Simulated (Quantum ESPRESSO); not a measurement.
**GdS: which magnetic order is lowest**

Wanted: the moments of GdS and the energy of each order that was tried.

Calculated with Quantum ESPRESSO 7.5; PBE with U = 6 eV on Gd f (atomic projectors); plane waves with SSSP 1.3 efficiency PBE potentials, no spin-orbit coupling.

This is a report of a sequence of runs, with most program output left out.

**1. Set-up**

The structure is cubic, space group Fm-3m (No. 225). The conventional cell has a = 5.591 Å, b = 5.591 Å, c = 5.591 Å, α = 90.00°, β = 90.00°, γ = 90.00°. Nearest to Gd lie 6 S at 2.80 Å. Nearest to S lie 6 Gd at 2.80 Å. Farther neighbours and most contacts between anions are not listed.

As a file:

```cif
data_structure
_symmetry_space_group_name_H-M 'P 1'
_symmetry_Int_Tables_number 1
_cell_length_a 3.9536
_cell_length_b 3.9536
_cell_length_c 3.9536
_cell_angle_alpha 60.000
_cell_angle_beta 60.000
_cell_angle_gamma 60.000
_cell_volume 43.70
loop_
_atom_site_label
_atom_site_type_symbol
_atom_site_fract_x
_atom_site_fract_y
_atom_site_fract_z
_atom_site_occupancy
Gd1 Gd 0.00000 0.00000 0.00000 1
S2 S 0.50000 0.50000 0.50000 1
```

The cell comes from Materials Project 2023-11-01, a database of computed structures, and need not be the stable phase.

**2. Run 1, typed as ferro +**

The signs are those of the starting moments on the seeded atoms, the atoms that are given a moment.

Contents of pw.in:

```
&CONTROL
  calculation = 'scf'
  prefix = 'pwscf'
  outdir = './tmp'
  pseudo_dir = './pseudo'
  disk_io = 'nowf'
/
&SYSTEM
  ibrav = 0
  celldm(1) = 8
  nat = 2
  ntyp = 2
  ecutwfc = 50
  ecutrho = 400
  nbnd = 22
  occupations = 'smearing'
  smearing = 'fd'
  degauss = 0.00367493
  nspin = 2
  starting_magnetization(1) = 0.3889
  starting_magnetization(2) = 0
/
&ELECTRONS
  conv_thr = 4d-09
  electron_maxstep = 150
  mixing_beta = 0.3
/
ATOMIC_SPECIES
Gd    157.2500 Gd.paw.z_18.atompaw.wentzcovitch.v1.2.upf
S      32.0600 s_pbe_v1.4.uspp.F.UPF
CELL_PARAMETERS alat
   0.0000000000000    0.6603644154313    0.6603644154313
   0.6603644154313    0.0000000000000    0.6603644154313
   0.6603644154313    0.6603644154313    0.0000000000000
ATOMIC_POSITIONS crystal
Gd      0.0000000000    0.0000000000    0.0000000000
S       0.5000000000    0.5000000000    0.5000000000
K_POINTS automatic
8 8 8 0 0 0
HUBBARD {atomic}
U Gd-4f 6.0000
```

The run is started by

```bash
$ OMP_NUM_THREADS=1 mpirun -n 4 pw.x -nk 4 -in pw.in > pw.out
```

The job ended after 17 s (4 MPI ranks of Intel Xeon 6975P-C (Granite Rapids), shared host; peak memory 0.88 GiB).

Spin moment in the atom's sphere by atom:

| atom | spin moment in the atom's sphere (μB) |
| --- | --- |
| Gd1 | 7.06 |
| S2 | -0.03 |

Numbers from this step:

```yaml
smearing_term_ts: 0.008014 eV
magnetization: 7.248 μB
absolute_magnetization: 7.319 μB
final_state: ferromagnetic
```

Spin density in the ac plane of the conventional cell at fractional y = 0.000, with atoms of Gd and S within 0.2 Å of it.

Values in units of 1e0 e/Å³, 15 rows by 15 columns, each cell a mean:
```
7.5 3.4 0.4 0.0 0.0 0.0 0.0 0.0 0.0 0.0 0.0 0.0 0.1 1.6 6.0
2.1 0.8 0.1 0.0 0.0 0.0 0.0 0.0 0.0 0.0 0.0 0.0 0.0 0.4 1.6
0.1 0.1 0.0 0.0 0.0 0.0 0.0 0.0 0.0 0.0 0.0 0.0 0.0 0.0 0.1
0.0 0.0 0.0 0.0 0.0 0.0 0.0 0.0 0.0 0.0 0.0 0.0 0.0 0.0 0.0
0.0 0.0 0.0 0.0 0.0 0.0 0.1 0.1 0.1 0.0 0.0 0.0 0.0 0.0 0.0
0.0 0.0 0.0 0.0 0.0 0.1 0.8 1.9 1.4 0.3 0.0 0.0 0.0 0.0 0.0
0.0 0.0 0.0 0.0 0.0 0.5 3.5 7.3 5.5 1.4 0.1 0.0 0.0 0.0 0.0
0.0 0.0 0.0 0.0 0.0 0.7 4.7 9.6 7.3 1.9 0.1 0.0 0.0 0.0 0.0
0.0 0.0 0.0 0.0 0.0 0.3 2.1 4.7 3.5 0.8 0.1 0.0 0.0 0.0 0.0
0.0 0.0 0.0 0.0 0.0 0.0 0.3 0.7 0.5 0.1 0.0 0.0 0.0 0.0 0.0
0.0 0.0 0.0 0.0 0.0 0.0 0.0 0.0 0.0 0.0 0.0 0.0 0.0 0.0 0.0
0.0 0.0 0.0 0.0 0.0 0.0 0.0 0.0 0.0 0.0 0.0 0.0 0.0 0.0 0.0
0.6 0.2 0.0 0.0 0.0 0.0 0.0 0.0 0.0 0.0 0.0 0.0 0.0 0.1 0.4
4.3 1.8 0.2 0.0 0.0 0.0 0.0 0.0 0.0 0.0 0.0 0.0 0.1 0.8 3.4
9.3 4.3 0.6 0.0 0.0 0.0 0.0 0.0 0.0 0.0 0.0 0.0 0.1 2.1 7.5
```
Columns run along a (5.6 Å), rows up along c (5.6 Å), edges of the conventional cell, whose origin can differ from the input's. Atoms in or near the plane, at fractional coordinates: Gd at (0.00, 0.00), Gd at (0.50, 0.50), S at (0.50, 0.00), S at (0.00, 0.50).

Valence density in the ac plane of the conventional cell at fractional y = 0.000, with atoms of Gd and S within 0.2 Å of it. It is the smooth field of the valence electrons, not physical close to the nuclei.

Values in e/Å³, 15 rows by 15 columns, each cell a mean:
```
10  6  1  0  0  1  1  1  1  1  0  0  1  3  9
 4  2  1  0  0  0  1  1  1  1  0  0  0  1  3
 1  0  0  0  0  0  0  1  1  0  0  0  0  0  1
 0  0  0  0  0  0  0  0  0  0  0  0  0  0  0
 1  0  0  0  0  0  0  1  1  0  0  0  0  0  0
 1  1  0  0  0  1  2  4  3  1  0  0  0  1  1
 1  1  1  0  0  2  6 10  8  3  1  0  1  1  1
 1  1  1  0  0  2  7 12 10  4  1  0  1  1  1
 1  1  1  0  0  1  4  7  6  2  0  0  0  1  1
 1  1  0  0  0  0  1  2  2  1  0  0  0  0  1
 0  0  0  0  0  0  0  0  0  0  0  0  0  0  0
 0  0  0  0  0  0  0  0  0  0  0  0  0  0  0
 2  1  0  0  0  0  1  1  1  0  0  0  0  1  1
 7  4  1  0  0  1  1  1  1  1  0  0  0  2  6
12  7  2  0  0  1  1  1  1  1  1  0  1  4 10
```
Columns run along a (5.6 Å), rows up along c (5.6 Å), edges of the conventional cell, whose origin can differ from the input's. Atoms in or near the plane, at fractional coordinates: Gd at (0.00, 0.00), Gd at (0.50, 0.50), S at (0.50, 0.00), S at (0.00, 0.50).

**3. Run 2, typed as antiferro q=(0,0,1/2) +−**

This order needs a doubled cell of 4 atoms. The wavevector q is in fractions of the reciprocal vectors of the crystal's primitive cell, as the cells of these inputs are built from it; moments change sign between cells as cos(2π q·R).

Contents of pw.in:

```
&CONTROL
  calculation = 'scf'
  prefix = 'pwscf'
  outdir = './tmp'
  pseudo_dir = './pseudo'
  disk_io = 'nowf'
/
&SYSTEM
  ibrav = 0
  celldm(1) = 8
  nat = 4
  ntyp = 3
  ecutwfc = 50
  ecutrho = 400
  nbnd = 33
  occupations = 'smearing'
  smearing = 'fd'
  degauss = 0.00367493
  nspin = 2
  starting_magnetization(1) = 0.3889
  starting_magnetization(2) = -0.3889
  starting_magnetization(3) = 0
/
&ELECTRONS
  conv_thr = 8d-09
  electron_maxstep = 150
  mixing_beta = 0.3
/
ATOMIC_SPECIES
Gd1   157.2500 Gd.paw.z_18.atompaw.wentzcovitch.v1.2.upf
Gd2   157.2500 Gd.paw.z_18.atompaw.wentzcovitch.v1.2.upf
S      32.0600 s_pbe_v1.4.uspp.F.UPF
CELL_PARAMETERS alat
   0.0000000000000    0.6603644154313    0.6603644154313
   0.6603644154313    0.0000000000000    0.6603644154313
   1.3207288308625    1.3207288308625    0.0000000000000
ATOMIC_POSITIONS crystal
Gd1     0.0000000000    0.0000000000    0.0000000000
Gd2     0.0000000000    0.0000000000    0.5000000000
S       0.5000000000    0.5000000000    0.2500000000
S       0.5000000000    0.5000000000    0.7500000000
K_POINTS automatic
8 8 4 0 0 0
HUBBARD {atomic}
U Gd1-4f 6.0000
U Gd2-4f 6.0000
```

The job ended after 69 s (4 MPI ranks; peak memory 1.4 GiB; 4.6 min of CPU time).

Spin moment in the atom's sphere by atom:

| atom | spin moment in the atom's sphere (μB) |
| --- | --- |
| Gd1 | 7.08 |
| Gd2 | -7.08 |
| S3 | 0.00 |
| S4 | 0.00 |

Read from the output:

```
smearing term TS       : 0.01683 eV
magnetization          : 0 μB
absolute magnetization : 14.70 μB
final state            : antiferromagnetic
```

Spin density in the ac plane at fractional y = 0.000, with atoms of Gd within 0.2 Å of it.

Values in units of 1e0 e/Å³, 24 rows by 14 columns, each cell a mean:
```
 8.8  7.4  3.5  0.7  0.1  0.0  0.0  0.0  0.0  0.0  0.0  0.3  2.0  5.7
 3.5  4.0  2.6  0.7  0.1  0.0  0.0  0.0  0.0  0.0  0.0  0.0  0.3  1.4
 0.4  0.7  0.7  0.3  0.1  0.0  0.0  0.0  0.0  0.0  0.0  0.0  0.0  0.1
 0.0  0.1  0.1  0.1  0.0  0.0  0.0  0.0  0.0  0.0  0.0  0.0  0.0  0.0
 0.0  0.0  0.0  0.0  0.0  0.0  0.0  0.0  0.0  0.0  0.0  0.0  0.0  0.0
 0.0  0.0  0.0  0.0  0.0  0.0  0.0  0.0  0.0  0.0  0.0  0.0  0.0  0.0
 0.0  0.0  0.0  0.0  0.0  0.0  0.0  0.0  0.0  0.0  0.0  0.0  0.0  0.0
 0.0  0.0  0.0  0.0  0.0  0.0  0.0  0.0  0.0  0.0  0.0  0.0  0.0  0.0
-0.1  0.0  0.0  0.0  0.0  0.0  0.0  0.0  0.0  0.0 -0.1 -0.2 -0.2 -0.2
-0.9 -0.2  0.0  0.0  0.0  0.0  0.0  0.0  0.0  0.0 -0.2 -0.9 -1.8 -1.9
-5.1 -2.1 -0.4  0.0  0.0  0.0  0.0  0.0  0.0  0.0 -0.2 -1.7 -4.6 -6.6
-9.9 -6.1 -2.0 -0.2  0.0  0.0  0.0  0.0  0.0  0.0 -0.1 -1.2 -4.7 -9.1
-8.8 -7.4 -3.5 -0.7 -0.1  0.0  0.0  0.0  0.0  0.0  0.0 -0.3 -2.0 -5.7
-3.5 -4.0 -2.6 -0.7 -0.1  0.0  0.0  0.0  0.0  0.0  0.0  0.0 -0.3 -1.4
-0.4 -0.7 -0.7 -0.3 -0.1  0.0  0.0  0.0  0.0  0.0  0.0  0.0  0.0 -0.1
 0.0 -0.1 -0.1 -0.1  0.0  0.0  0.0  0.0  0.0  0.0  0.0  0.0  0.0  0.0
 0.0  0.0  0.0  0.0  0.0  0.0  0.0  0.0  0.0  0.0  0.0  0.0  0.0  0.0
 0.0  0.0  0.0  0.0  0.0  0.0  0.0  0.0  0.0  0.0  0.0  0.0  0.0  0.0
 0.0  0.0  0.0  0.0  0.0  0.0  0.0  0.0  0.0  0.0  0.0  0.0  0.0  0.0
 0.0  0.0  0.0  0.0  0.0  0.0  0.0  0.0  0.0  0.0  0.0  0.0  0.0  0.0
 0.1  0.0  0.0  0.0  0.0  0.0  0.0  0.0  0.0  0.0  0.1  0.2  0.2  0.2
 0.9  0.2  0.0  0.0  0.0  0.0  0.0  0.0  0.0  0.0  0.2  0.9  1.8  1.9
 5.1  2.1  0.4  0.0  0.0  0.0  0.0  0.0  0.0  0.0  0.2  1.7  4.6  6.6
 9.9  6.1  2.0  0.2  0.0  0.0  0.0  0.0  0.0  0.0  0.1  1.2  4.7  9.1
```
Columns run along a (4.0 Å), rows up along c (7.9 Å). Atoms in or near the plane, at fractional coordinates: Gd at (0.00, 0.00), Gd at (0.00, 0.50).

Valence density in the ac plane at fractional y = 0.000, with atoms of Gd within 0.2 Å of it. It is the smooth field of the valence electrons, not physical close to the nuclei.

Ten even steps from '_' (0 e/Å³) to '@' (13 e/Å³), each cell a mean:
```
@@%%==..________________--**
==++--..__________________::
......______________________
____________________________
____________________________
____________________________
____________________________
____________________________
____________________________
..____________________..----
**--..________________::++##
@@**--________________::++@@
@@%%==..________________--**
==++--..__________________::
......______________________
____________________________
____________________________
____________________________
____________________________
____________________________
____________________________
..____________________..----
**--..________________::++##
@@**--________________::++@@
```
Columns run along a (4.0 Å), rows up along c (7.9 Å). Atoms in or near the plane, at fractional coordinates: Gd at (0.00, 0.00), Gd at (0.00, 0.50).

**4. Run 3 (antiferro q=(0,1/2,1/2) +−)**

This order needs a doubled cell of 4 atoms.

pw.in, as its differences from that of step 3:

```diff
@@ -34,11 +34,11 @@
    0.0000000000000    0.6603644154313    0.6603644154313
-   0.6603644154313    0.0000000000000    0.6603644154313
-   1.3207288308625    1.3207288308625    0.0000000000000
+   1.3207288308625    0.0000000000000    1.3207288308625
+   1.3207288308625    0.6603644154313    0.6603644154313
 ATOMIC_POSITIONS crystal
 Gd1     0.0000000000    0.0000000000    0.0000000000
-Gd2     0.0000000000    0.0000000000    0.5000000000
-S       0.5000000000    0.5000000000    0.2500000000
-S       0.5000000000    0.5000000000    0.7500000000
+Gd2     0.0000000000    0.5000000000    0.0000000000
+S       0.5000000000    0.0000000000    0.5000000000
+S       0.5000000000    0.5000000000    0.5000000000
 K_POINTS automatic
-8 8 4 0 0 0
+8 4 8 0 0 0
 HUBBARD {atomic}
```

Wall time 89 s (4 MPI ranks); peak memory 1.5 GiB.

Spin moment in the atom's sphere by atom:

| atom | spin moment in the atom's sphere (μB) |
| --- | --- |
| Gd1 | 7.04 |
| Gd2 | -7.04 |
| S3 | 0.01 |
| S4 | -0.01 |

Numbers from this step:

```
smearing term TS       : 0.01734 eV
magnetization          : 0 μB
absolute magnetization : 14.46 μB
final state            : antiferromagnetic
```

**5. Start 4: no spin polarisation**

Contents of pw.in:

```
&CONTROL
  calculation = 'scf'
  prefix = 'pwscf'
  outdir = './tmp'
  pseudo_dir = './pseudo'
  disk_io = 'nowf'
/
&SYSTEM
  ibrav = 0
  celldm(1) = 8
  nat = 2
  ntyp = 2
  ecutwfc = 50
  ecutrho = 400
  nbnd = 19
  occupations = 'smearing'
  smearing = 'fd'
  degauss = 0.00367493
/
&ELECTRONS
  conv_thr = 4d-09
  electron_maxstep = 150
  mixing_beta = 0.3
/
ATOMIC_SPECIES
Gd    157.2500 Gd.paw.z_18.atompaw.wentzcovitch.v1.2.upf
S      32.0600 s_pbe_v1.4.uspp.F.UPF
CELL_PARAMETERS alat
   0.0000000000000    0.6603644154313    0.6603644154313
   0.6603644154313    0.0000000000000    0.6603644154313
   0.6603644154313    0.6603644154313    0.0000000000000
ATOMIC_POSITIONS crystal
Gd      0.0000000000    0.0000000000    0.0000000000
S       0.5000000000    0.5000000000    0.5000000000
K_POINTS automatic
8 8 8 0 0 0
HUBBARD {atomic}
U Gd-4f 6.0000
```

It took 14 s on 4 MPI ranks; peak memory 0.79 GiB.

This step gave:

```yaml
smearing_term_ts: 0.08569 eV
final_state: non-magnetic (no spin polarisation)
```

**6. Ranking**

An order is kept where moments of 0.15 μB or more survive with the typed signs; meshes match where a doubled cell samples the same k points as the first cell.

Orders:

| start | final state | typed order kept | energy over the lowest (meV a seeded atom) | largest site moment (μB) | net moment (μB a cell of the first run) | mesh matched | CPU time (s) |
| --- | --- | --- | --- | --- | --- | --- | --- |
| ferro + | ferromagnetic | yes | 19.68 | 7.063 | 7.248 | yes | 68.2 |
| antiferro q=(0,0,1/2) +- | antiferromagnetic | yes | 0 | 7.081 | 0 | yes | 275.6 |
| antiferro q=(0,1/2,1/2) +- | antiferromagnetic | yes | 19.42 | 7.044 | 0 | yes | 355.8 |
| no spin polarisation | non-magnetic | - | 10934 | 0 | 0 | yes | 56.31 |

**7. A Heisenberg model**

E = −Σ J e·e over ordered pairs of unit vectors, so each pair counts twice. As many shells are taken as there are differences of energy, so the couplings are solved for and no residual tests the model; further shells are folded in, and shells whose pairs keep their relative signs in all orders cancel and are not probed. Couplings from the energies:

| pair | distance (Å) | neighbours an atom | J (meV) |
| --- | --- | --- | --- |
| Gd-Gd | 3.954 | 12 | -0.01604 |
| Gd-Gd | 5.591 | 6 | -1.624 |

**8. Occupations of the corrected shells in the lowest state**

Occupations of the Hubbard shells:

| block | type | shell | spin | electrons | occupation numbers |
| --- | --- | --- | --- | --- | --- |
| 1 | Gd1 | 4f | up | 7.01 | 1.001 1.001 1.001 1.002 1.002 1.002 1.002 |
| 1 | Gd1 | 4f | down | 0.0469 | 0.003 0.004 0.005 0.005 0.010 0.010 0.011 |
| 2 | Gd2 | 4f | up | 0.0469 | 0.003 0.004 0.005 0.005 0.010 0.010 0.011 |
| 2 | Gd2 | 4f | down | 7.01 | 1.001 1.001 1.001 1.002 1.002 1.002 1.002 |

**9. Summary of results**

```
lowest state found                                                     : antiferromagnetic (from antiferro q=(0,0,1/2) +-)
largest site moment                                                    : 7.08 μB
next state with moments                                                : antiferromagnetic, 19.4 meV a seeded atom higher
state without moments (under the same U)                               : 10934 meV a seeded atom higher
J of the weightiest shell (Gd-Gd, 5.59 Å; E = −Σ J e·e, ordered pairs) : -1.62 meV
```

What this shows: Under a U the spinless run pays the Hubbard penalty of a partly filled shell, so its energy overstates what forming the moments gains. The largest moment changes by 0.53 % between the kept orders, as for well localised moments. This is the lowest of 4 collinear or spinless starts, no proof of the ground state. The 4f shell is half filled, so the spin-only picture is fair.

[Logs and program files are shortened in this print: banners, set-up blocks, solver, clock and traceback lines can be left out without a mark of their own.]

[Logs are printed without paths, hosts, clocks, repeated set-up lines and the standing remarks that a program may print on its own settings, such as how far it seeks lower states.]

[Hosts, paths, dates, database ids (printed as entryN), source tags and the programs' standing remarks are cut or masked in the printed files.]

[Where a cell is said to come from a database of computed structures, the database is the Materials Project.]
